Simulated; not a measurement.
## SiC (P6_3mc): the host for defect calculations

Before any defect goes in: SiC (P6_3mc) at rest, and how it screens a charge.

Method: plane-wave PAW DFT, r2SCAN; relaxation of the host's cell and atoms, in the first sound run; inputs show where later runs differ.

### Step 1. The structure

It takes space group P6_3mc (No. 186, hexagonal). Conventional cell: a = 3.073 Å, b = 3.073 Å, c = 10.053 Å, α = 90.00°, β = 90.00°, γ = 120.00°. Nearest to Si lie 4 C at 1.88 Å. Nearest to C lie 4 Si at 1.88 to 1.89 Å. Nearest to C lie 4 Si at 1.88 Å. Farther neighbours are not listed.

### Step 2. Host cell relaxation

Lattice and positions are set free, within the symmetry that the program keeps.

cell/input.yaml reads:

```yaml
crystal:
  lattice:
    - [3.073, 0.0, 0.0]
    - [-1.5365, 2.661296, 0.0]
    - [0.0, 0.0, 10.053]
  atoms:
    - { symbol: Si, position: [0.0, 0.0, 0.5] }
    - { symbol: Si, position: [0.33333333, 0.66666667, 0.25] }
    - { symbol: Si, position: [0.66666667, 0.33333333, 0.75] }
    - { symbol: Si, position: [0.0, 0.0, 0.99998] }
    - { symbol: C, position: [0.0, 0.0, 0.1875] }
    - { symbol: C, position: [0.0, 0.0, 0.6875] }
    - { symbol: C, position: [0.33333333, 0.66666667, 0.4375] }
    - { symbol: C, position: [0.66666667, 0.33333333, 0.9375] }
basis:
  ecutwfc: 500
  xc_grid: 2
hamiltonian:
  xc: r2scan
kpoints:
  mp_grid: { grid: [10, 10, 3] }
scf:
  occupations: { method: fixed }
  max_iter: 100
relax:
  f_tol: 0.005
  max_steps: 60
  cell: {}
output:
  forces: true
  stress: true
checkpoint:
  write: "../cell.run"
  compress: false
  write_wavefunctions: false
  write_every: 100000
```

The run is started by

```sh
> dft run input.yaml --threads 4 --pin off --max-ram 9420MiB --backend cpu --events-out ev --progress --plain --runs-dir out
```

Numbers of over 12 decimals in the logs are rounded to 6 here.

Log:

```text
[... repeated set-up lines and file paths are left out, and long positions are rounded to six places ...]
Warning: at least one further symmetry operation maps every atom of the structure, as the run holds it, onto an atom to within 2.00e-5 (fractional), and is not used: to satisfy it, and what else the atoms miss by up to 2.00e-5, twice [...]
Engine: dft, aarch64-unknown-linux-gnu
Pseudopotentials: kind: paw
Pseudopotential: Si, paw, valence charge 4, recommended cutoff 500 eV (meta_gga), Si.paw
Pseudopotential: C, paw, valence charge 4, recommended cutoff 500 eV (meta_gga), C.paw
Functional definition: r2SCAN
  parameter k0 = 0.174
  parameter k1 = 0.065
  parameter a1 = 4.9479
  exchange = r2scan_x(k0 = k0, k1 = k1, a1 = a1)
  correlation = r2scan_c
Crystal: 8 atoms, lattice volume = 82.215 Å³
Basis set: ecut = 500 eV, 2137 PW (Γ), exchange–correlation on 48×48×150 points (8 copies of the dense FFT grid, shifted against one another)
Bands: 24, of which v1, the nominal top of the filled ones, is band 16 counted from 1 (15 counted from 0)
Symmetry: 6 space group operations
Space group: P3m1 (ITA 156), of the structure as read, at distance tolerance 4.3e-5 Å
k-points: 36 of 300 (time reversal used)
Non-local potential: Si, projectors of the file, l = 0: 2, l = 1: 2, l = 2: 2
Non-local potential: C, projectors of the file, l = 0: 2, l = 1: 2, l = 2: 1
PAW form: soft (Blöchl's): semilocal exchange-correlation on the pseudo side does not see the compensation charge
PAW frozen core: Si, regenerated for the run's functional (the file was generated under x = pbe(κ = 0.804, μ = 0.219515), c = pbe(β = 0.066725))
PAW frozen core: C, regenerated for the run's functional (the file was generated under x = pbe(κ = 0.804, μ = 0.219515), c = pbe(β = 0.066725))
PAW one-centre angular grid: Si, 302 points (default); XC on 160 Gauss nodes
PAW one-centre angular grid: C, 302 points (default); XC on 239 of its mesh's 2573 points in the sphere
Initial density: superposition of atomic densities (neutral atoms: chi_scale 0, normalization atom), corrected by the library's trained network
Initial wavefunctions: pseudopotential atomic-orbital guess
Functional: x = r2scan, c = r2scan; τ floored in thin density (d = 2e-4 eV/Å³)
SCF iter   1: F=—  HF=-3565.153120 eV  |F-HF|=—  |Δ(HF+E_count)|=         —  Δρ=5.84e-3  dr2=1.88e-2  dr2_τ=7.90e-1  ethr=1.77e-3  ⟨swp⟩=4.7  Hψ=3973  notcnv=0  defer=209
preconditioner: auto → none  [insulator: Δε(μ)=2.533 eV  Ē_g=12.841 eV  n_scr=6 (ndim 8)  ℏωp=23.2 eV  f_vac=0.000  ε∞_Penn≈4.3]
SCF iter   2: F=—  HF=-3565.333008 eV  |F-HF|=—  |Δ(HF+E_count)|=   1.80e-1  Δρ=4.05e-3  dr2=7.30e-3  dr2_τ=1.45e-4  ethr=5.86e-5  ⟨swp⟩=3.0  Hψ=1874  notcnv=0  defer=216
SCF iter   3: F=—  HF=-3565.333135 eV  |F-HF|=—  |Δ(HF+E_count)|=   1.27e-4  Δρ=1.37e-3  dr2=1.91e-3  dr2_τ=9.63e-5  ethr=2.28e-5  ⟨swp⟩=2.0  Hψ=1380  notcnv=0  defer=180
automatic band count: iteration 3 solves 23 bands in place of 24: the levels show a gap, and the empty bands left out lie too high to hold charge; the band table lists the bands solved (type scf.n_extra_bands for more)
SCF iter   4: F=—  HF=-3565.332926 eV  |F-HF|=—  |Δ(HF+E_count)|=   2.09e-4  Δρ=3.89e-4  dr2=1.56e-4  dr2_τ=2.13e-5  ethr=5.96e-6  ⟨swp⟩=2.1  Hψ=1325  notcnv=0  defer=180
SCF iter   5: F=—  HF=-3565.332909 eV  |F-HF|=—  |Δ(HF+E_count)|=   1.71e-5  Δρ=9.21e-5  dr2=1.48e-5  dr2_τ=5.34e-7  ethr=4.87e-7  ⟨swp⟩=2.2  Hψ=1195  notcnv=0  defer=132
SCF iter   6: F=—  HF=-3565.332900 eV  |F-HF|=—  |Δ(HF+E_count)|=   8.99e-6  Δρ=5.53e-5  dr2=4.46e-6  dr2_τ=1.35e-7  ethr=4.64e-8  ⟨swp⟩=2.2  Hψ=1165  notcnv=0  defer=74
SCF iter   7: F=—  HF=-3565.332900 eV  |F-HF|=—  |Δ(HF+E_count)|=   2.44e-7  Δρ=3.22e-5  dr2=9.95e-7  dr2_τ=1.37e-8  ethr=1.39e-8  ⟨swp⟩=2.2  Hψ=978  notcnv=0  defer=74
SCF iter   8: F=—  HF=-3565.332900 eV  |F-HF|=—  |Δ(HF+E_count)|=   8.14e-8  Δρ=1.50e-5  dr2=1.50e-7  dr2_τ=1.74e-9  ethr=3.11e-9  ⟨swp⟩=2.7  Hψ=1125  notcnv=0  defer=74
SCF iter   9: F=-3565.332900 eV  HF=-3565.332900 eV  |F-HF|=3.23e-9  |Δ(HF+E_count)|=   3.90e-8  Δρ=4.43e-6  dr2=1.07e-8  dr2_τ=1.68e-10  ethr=3.13e-10  ⟨swp⟩=4.7  Hψ=2768  notcnv=0
SCF 1 converged in 9 iterations: F = -3565.332900 eV  dr2 = 1.07e-8
  greatest PAW one-centre occupation: 0.660 electrons in one spin orbital (limit 2), on the C atom at site 7 (counted from 0), in its partial waves of l = 0
relax step   1: F+E_penalty+E_count = -3565.33290007 eV  Δ(F+E_penalty+E_count) = +0.000e0 eV  max|allowed force component| = 1.608e-1 eV/Å  Δτ_max = 0.0000 Å  P = +1.223 GPa  Ω = 82.215 Å³  (9 SCF iters, dr2 threshold 1.00e-7 eV, accepted)
[... the SCF cycles and remarks between the steps are left out from here to the last step ...]
relax step   2: F+E_penalty+E_count = -3565.33501448 eV  Δ(F+E_penalty+E_count) = -2.114e-3 eV  max|allowed force component| = 7.328e-2 eV/Å  Δτ_max = 0.0025 Å  P = +0.548 GPa  Ω = 82.455 Å³  energy of the carried Pulay correction = -3.119e-5 eV  (5 SCF iters, dr2 threshold 8.00e-7 eV, accepted)
relax step   3: F+E_penalty+E_count = -3565.33555643 eV  Δ(F+E_penalty+E_count) = -5.419e-4 eV  max|allowed force component| = 1.635e-2 eV/Å  Δτ_max = 0.0023 Å  P = +0.002 GPa  Ω = 82.653 Å³  energy of the carried Pulay correction = -5.688e-5 eV  (5 SCF iters, dr2 threshold 8.00e-7 eV, accepted)
relax step   4: F+E_penalty+E_count = -3565.33557539 eV  Δ(F+E_penalty+E_count) = -1.895e-5 eV  max|allowed force component| = 6.911e-4 eV/Å  Δτ_max = 0.0005 Å  P = +0.001 GPa  Ω = 82.654 Å³  energy of the carried Pulay correction = -5.699e-5 eV  (5 SCF iters, dr2 threshold 1.67e-8 eV, accepted)
Initial wavefunctions: pseudopotential atomic-orbital guess (no wavefunctions were taken with the density)
iter 1 solved again at ethr=6.00e-8 eV; its pass at ethr=3.10e-3 eV (dr2=1.92e-5 eV) is discarded
SCF iter   1: F=—  HF=-3565.335631 eV  |F-HF|=—  |Δ(HF+E_count)|=         —  Δρ=6.01e-6  dr2=5.87e-9  dr2_τ=4.64e-9  ethr=6.00e-8  ⟨swp⟩=3.7  Hψ=6314  notcnv=0  defer=216
SCF iter   2: F=—  HF=-3565.335629 eV  |F-HF|=—  |Δ(HF+E_count)|=   2.03e-6  Δρ=2.96e-6  dr2=1.76e-9  dr2_τ=3.89e-10  ethr=1.83e-11  ⟨swp⟩=2.9  Hψ=1668  notcnv=0  defer=204
SCF iter   3: F=—  HF=-3565.335629 eV  |F-HF|=—  |Δ(HF+E_count)|=   5.55e-9  Δρ=1.26e-6  dr2=2.16e-9  dr2_τ=1.13e-10  ethr=5.51e-12  ⟨swp⟩=2.1  Hψ=1327  notcnv=0  defer=204
SCF iter   4: F=—  HF=-3565.335629 eV  |F-HF|=—  |Δ(HF+E_count)|=  4.92e-10  Δρ=3.67e-7  dr2=1.74e-10  dr2_τ=1.67e-11  ethr=5.51e-12  ⟨swp⟩=2.4  Hψ=1133  notcnv=0  defer=204
SCF iter   5: F=-3565.335629 eV  HF=-3565.335629 eV  |F-HF|=2.73e-12  |Δ(HF+E_count)|=  1.09e-11  Δρ=1.27e-7  dr2=6.66e-12  dr2_τ=5.98e-13  ethr=1.00e-12  ⟨swp⟩=4.9  Hψ=2875  notcnv=0
SCF 5 converged in 5 iterations: F = -3565.335629 eV  dr2 = 6.66e-12
relax step   5: F+E_penalty+E_count = -3565.33562900 eV  Δ(F+E_penalty+E_count) = -5.362e-5 eV  max|allowed force component| = 7.554e-4 eV/Å  Δτ_max = 0.0000 Å  P = -0.000 GPa  Ω = 82.654 Å³  stress off target by 5.13e-4 GPa  SCF on the basis re-selected at this cell (its energy is not comparable with the rows above)  (5 SCF iters)
basis re-selected at this cell: Δ(F+E_penalty+E_count) = -5.362e-5 eV, ΔP = -0.001 GPa vs the last step (what re-selecting the basis moved, of the pressure what is left beyond the Pulay correction that the steps carried, after the strain that the cell walked [...]
SCF converged after 5 iterations
Free energy (F): -3565.335629 eV
Harris-Foulkes:  -3565.335629 eV  (|F-HF|=2.73e-12)
Internal energy: -3565.335629 eV  (E = F + TS)
E sigma→0 (E₀):  -3565.335629 eV
Fermi energy:    9.449180 eV
--- Per-component energies (eV) ---
  E_band       = 102.317660
  E_kinetic    = 544.270859
  E_local      = -415.845173  (includes V_loc(G=0)·N_el)
  E_nonlocal   = 201.435392
  E_hartree    = 130.698198
  E_xc         = -405.501490
  E_vxc        = -474.664095  (∫ρ·V_xc dr)
  E_paw        = -2481.156822  (= ΣΔE_a)
  E_vpaw       = -36.559262  (= ΣTr[D̂ρ^β])
  E_aug_tail   = 0.000033  (compensation charges beyond the density's cutoff)
  E_vtau       = 22.283537  (kinetic-family band-sum trace: ∫τ·v_τ [+ j·A + Jᵃ·Aᵃ] dr)
  E_ewald      = -1138.831800
  E_core_change = -0.404827  (= ΣΔE_core)
  E_smearing   = -0.000000  (= −TS)
  E_closure    = -0.000000  (closes the sum)
  Σ components = -3565.335629   (vs F -3565.335629, Δ=0.00e0)
--- Forces (eV/Å), atoms counted from 1 ---
  atom   1  Si     0.00000000     0.00000000     0.00085926
  atom   2  Si     0.00000000    -0.00000000    -0.00024678
  atom   3  Si     0.00000000     0.00000000    -0.00020566
  atom   4  Si     0.00000000    -0.00000000    -0.00001903
  atom   5  C     -0.00000000     0.00000000     0.00042735
  atom   6  C      0.00000000    -0.00000000    -0.00053723
  atom   7  C     -0.00000000    -0.00000000    -0.00011416
  atom   8  C      0.00000000     0.00000000     0.00066717
  max |Σ_I F_I| component: 8.31e-4 eV/Å
--- Stress (GPa, compression-positive) ---
       -0.000513      -0.000000       0.000000
       -0.000000      -0.000513       0.000000
        0.000000       0.000000      -0.000202
  P = ⅓ Tr σ = -0.0004 GPa (-0.004 kbar)
--- Relaxed structure (4 steps of the walk, 4 accepted, 1 SCFs on fresh bases) ---
  F+E_penalty+E_count = -3565.33562900 eV   max|allowed force component| = 7.554e-4 eV/Å   (the final SCF, on the basis selected at the relaxed cell)
  cell:  # Å, volume = 82.6538 Å³
    - [3.077601, 0.0, 8.711391215631174e-19]
    - [-1.538800, 2.665281, -4.355695607815587e-19]
    - [2.8498410990521098e-18, 0, 10.076452]
  atoms:
    - { symbol: Si, position: [0, 0, 0.499848] }
    - { symbol: Si, position: [0.333333, 0.666667, 0.249913] }
    - { symbol: Si, position: [0.666667, 0.333333, 0.749914] }
    - { symbol: Si, position: [0, 0, 0.999848] }
    - { symbol: C, position: [0, 0, 0.187280] }
    - { symbol: C, position: [0, 0, 0.687283] }
    - { symbol: C, position: [0.333333, 0.666667, 0.437948] }
    - { symbol: C, position: [0.666667, 0.333333, 0.937946] }
```

Run time: 12 s. Hardware: 4 threads of Arm Neoverse V1, shared host; peak memory 0.42 GiB; 48 s of CPU time.

Relaxation path:

```csv
step,energy less that of the first step (eV),largest force component (eV/Å),pressure (GPa),volume (Å³)
1,0.0000,0.1608,1.22,82.22
2,-0.0021,0.0733,0.55,82.45
3,-0.0027,0.0163,0.00,82.65
4,-0.0027,0.0007,0.00,82.65
5*,-0.0027,0.0008,0.00,82.65
```

Relaxation steps marked * repeat the geometry before them on a plane-wave basis chosen anew for their cell, so energy and pressure can jump there.

The run keeps the 6 symmetry operations that it works with, so distortions that break them were not tested.

```csv
"conventional cell, symmetrised",before,after,change
a (Å),3.073,3.078,+0.1 %
b (Å),3.073,3.078,+0.1 %
c (Å),10.053,10.076,+0.2 %
volume (Å³/atom),10.28,10.33,+0.5 %
```

Numbers from this step:

```yaml
pressure: -4.10e-4 GPa
```

The relaxation ends with a largest force component of 7.6e-4 eV/Å and a pressure of 0.00 GPa.

### Step 3. Dielectric tensors of the host

The response to a uniform electric field gives the electronic dielectric tensor.

This step: plane-wave PAW DFPT, PBEsol; dielectric tensors, Born charges and zone-centre modes of the host.

eps/input.yaml reads:

```yaml
crystal:
  lattice:
    - [3.0776008412, 0.0, 0.0]
    - [-1.5388004206, 2.6652805112, 0.0]
    - [0.0, 0.0, 10.0764523318]
  atoms:
    - { symbol: Si, position: [0.0, 0.0, 0.4998480213] }
    - { symbol: Si, position: [0.3333333333, 0.6666666667, 0.2499134614] }
    - { symbol: Si, position: [0.6666666667, 0.3333333333, 0.7499140031] }
    - { symbol: Si, position: [0.0, 0.0, 0.9998483928] }
    - { symbol: C, position: [0.0, 0.0, 0.18727964] }
    - { symbol: C, position: [0.0, 0.0, 0.6872828579] }
    - { symbol: C, position: [0.3333333333, 0.6666666667, 0.4379478862] }
    - { symbol: C, position: [0.6666666667, 0.3333333333, 0.9379457373] }
basis:
  ecutwfc: 420
hamiltonian:
  xc: pbesol
kpoints:
  mp_grid: { grid: [9, 9, 3] }
scf:
  occupations: { method: fixed }
  max_iter: 100
phonons:
  method: dfpt
  dielectric: true
  rigid_motions: translations
```

Log:

```text
[...]
Warning: the atoms were moved onto the symmetric positions of the space group found under crystal.symmetry.tolerance 1.0e-5 (fractional; [...]
[...]
Crystal: 8 atoms, lattice volume = 82.654 Å³
Basis set: ecut = 420 eV, 1605 PW (Γ), exchange–correlation on 48×48×144 points (8 copies of the dense FFT grid, shifted against one another)
Bands: 24, of which v1, the nominal top of the filled ones, is band 16 counted from 1 (15 counted from 0)
Symmetry: 12 space group operations
k-points: 70 of 243 (irreducible under 2 space group operations, time reversal used)
[...]
SCF iter   1: F=—  HF=-3474.856691 eV  |F-HF|=—  |Δ(HF+E_count)|=         —  Δρ=8.60e-3  dr2=7.44e-2  ethr=1.77e-3  ⟨swp⟩=4.3  Hψ=7550  notcnv=0  defer=401
[...]
SCF iter   9: F=-3474.835119 eV  HF=-3474.835119 eV  |F-HF|=0.00e0  |Δ(HF+E_count)|=  5.44e-10  Δρ=1.35e-7  dr2=1.40e-11  ethr=1.00e-12  ⟨swp⟩=11.8  Hψ=12063  notcnv=0
SCF 1 converged in 9 iterations: F = -3474.835119 eV  dr2 = 1.40e-11
[...]
NSCF: frozen V_eff on 6 k-points
DFPT response loops at Γ: preconditioner auto → Resta (q_TF=auto, 2.329 Å⁻¹)  ε∞=5.2 (no band partly filled); β = 1.00, the filter's whole step (`scf.mixing.beta` (0.50) is not read by the response loops at its default; [...]
── the response to a field inside a basis, on 10×10×4 k-points: an SCF that follows is theirs, and a resumed run solves both again ──
Bands: 17, of which v1, the nominal top of the filled ones, is band 16 counted from 1 (15 counted from 0)
k-points: 60 of 400 (irreducible under 4 space group operations, time reversal used)
[...]
Eigensolver: Dense (60 Hₖ)
SCF iter   1: F=—  HF=-3474.822363 eV  |F-HF|=—  |Δ(HF+E_count)|=         —  Δρ=2.00e-4  dr2=8.06e-6  ethr=1.00e-1
[...]
SCF iter   3: F=-3474.822366 eV  HF=-3474.822366 eV  |F-HF|=1.58e-8  |Δ(HF+E_count)|=   9.55e-7  Δρ=4.54e-6  dr2=2.44e-8  ethr=5.66e-9
SCF 1 converged in 3 iterations: F = -3474.822366 eV  dr2 = 2.44e-8
[...]
SCF converged after 9 iterations
Free energy (F): -3474.835119 eV
[...]
Internal energy: -3474.835119 eV  (E = F + TS)
E sigma→0 (E₀):  -3474.835119 eV
Fermi energy:    9.503018 eV
[...]
--- Band table (eV; the first three rows and the last of 70) ---
[...]
[... further k-points left out ...]
--- Phonons (Γ-DFPT): 8 representative perturbations + reference, on 70 of 243 k-points (Σ response iterations 25) ---
  k mesh reduced under 2 symmetry operations, with k and −k counted as one. Each operation leaves every solved perturbation unchanged. A smaller set is not considered because the run solves the response to a homogeneous field
  ASR residual: 3.655e-5 → 0.000e0 eV/Å²; symmetrization residual: 2.969e-6 eV/Å²
  ASR residual per site (eV/Å²): 3.66e-5 3.28e-5 3.28e-5 3.66e-5 2.23e-5 2.23e-5 2.81e-5 2.81e-5
  Γ frequencies (cm⁻¹): 0.00 0.00 0.00 188.43 188.43 196.31 196.31 253.92 253.92 394.06 402.16 598.84 761.71 761.71 769.64 769.64 773.52 777.71 777.71 788.80 788.80 824.82 898.48 907.62
  ε∞ (high-frequency dielectric tensor):
        7.087887     0.000000     0.000000
        0.000000     7.087887     0.000000
       -0.000000    -0.000000     7.404707
  ε⁰ (static dielectric tensor: ions relaxed, cell fixed):
       10.398921    -0.000000    -0.000000
       -0.000000    10.398921     0.000000
       -0.000000     0.000000    11.106537
  ε⁰ − ε∞ (ionic part):
        3.311034    -0.000000    -0.000000
       -0.000000     3.311034     0.000000
       -0.000000     0.000000     3.701830
  softest optical mode at Γ: 188.43 cm⁻¹; the repairs (sum rule, projections) moved no ω² at Γ by more than (1.50 cm⁻¹)²
  Born effective charges Z* (e; rows j = field, columns β = displacement):
    site 0:
         2.70184    0.00000   -0.00000
        -0.00000    2.70184   -0.00000
        -0.00000   -0.00000    2.93676
    site 1:
         2.69313    0.00000   -0.00000
         0.00000    2.69313   -0.00000
         0.00000   -0.00000    2.65356
    site 2:
         2.69313    0.00000    0.00000
        -0.00000    2.69313    0.00000
         0.00000    0.00000    2.65356
    site 3:
         2.70184   -0.00000    0.00000
         0.00000    2.70184    0.00000
         0.00000   -0.00000    2.93676
    site 4:
        -2.67514   -0.00000    0.00000
        -0.00000   -2.67514    0.00000
         0.00000    0.00000   -2.83207
    site 5:
        -2.67514    0.00000   -0.00000
         0.00000   -2.67514    0.00000
        -0.00000    0.00000   -2.83207
    site 6:
        -2.71983    0.00000    0.00000
        -0.00000   -2.71983    0.00000
         0.00000   -0.00000   -2.75824
    site 7:
        -2.71983   -0.00000   -0.00000
         0.00000   -2.71983   -0.00000
        -0.00000   -0.00000   -2.75824
  Z* charge neutrality: 1.058e-2 e pre-enforcement
  solved inside a basis spanned on kpoints, on 10×10×4 k-points, its susceptibility summed on 14×14×4: ε∞ is read to err by 3.0e-2, Z* by 1.7e-2 e (field_mesh: kpoints solves on kpoints); Z* is corrected for what the basis lacks
  optical modes at Γ without the LO–TO term, one row a degenerate level:
      ω (cm⁻¹)  modes    IR ((D/Å)²/amu)
        188.43      2             0.0000
        196.31      2             0.0000
        253.92      2             0.0033
        394.06      1             0.0000
        402.16      1             0.0000
        598.84      1             0.1629
        761.71      2             0.0687
[...]
optical modes at Γ + LO–TO along q̂ = [1.0000, 0.0000, 0.0000]:
      ω (cm⁻¹)  modes    IR ((D/Å)²/amu)
[...]
optical modes at Γ + LO–TO along q̂ = [0.0000, 1.0000, 0.0000]:
      ω (cm⁻¹)  modes    IR ((D/Å)²/amu)
[...]
optical modes at Γ + LO–TO along q̂ = [0.0000, 0.0000, 1.0000]:
      ω (cm⁻¹)  modes    IR ((D/Å)²/amu)
[...]
253.92      2             0.0033
        394.06      1             0.0000
        402.16      1             0.0000
        599.05      1             0.0323
        761.71      2             0.0687
        769.64      2             0.0000
        777.71      2             0.0000
        788.80      2           159.5668
        824.49      1             0.0590
        898.48      1             0.0000
        907.62      1             0.0000
        947.39      1            85.6853
```

Elapsed: 58 s, on 4 threads; peak memory 0.9 GiB; 3.7 min of CPU time.

Electronic dielectric tensor:

```
7.09 0.00 0.00
0.00 7.09 0.00
0.00 0.00 7.40
```

Static dielectric tensor:

```
10.40  0.00  0.00
 0.00 10.40  0.00
 0.00  0.00 11.11
```

The principal values of the electronic dielectric tensor are 7.09, 7.09 and 7.40. The principal values of the static dielectric tensor are 10.40, 10.40 and 11.11.

[end of part 1 of 3]

[Logs are printed without paths, hosts, clocks, repeated set-up lines and the standing remarks that a program may print on its own settings, such as how far it seeks lower states.]

[Hosts, paths, dates, database ids (printed as entryN), source tags and the programs' standing remarks are cut or masked in the printed files.]

[Runs of the host that timed out are not shown.]

[For some hosts the program warned that the k-mesh of the response run may be too coarse for force constants and the static dielectric constant; such warnings are not always shown.]
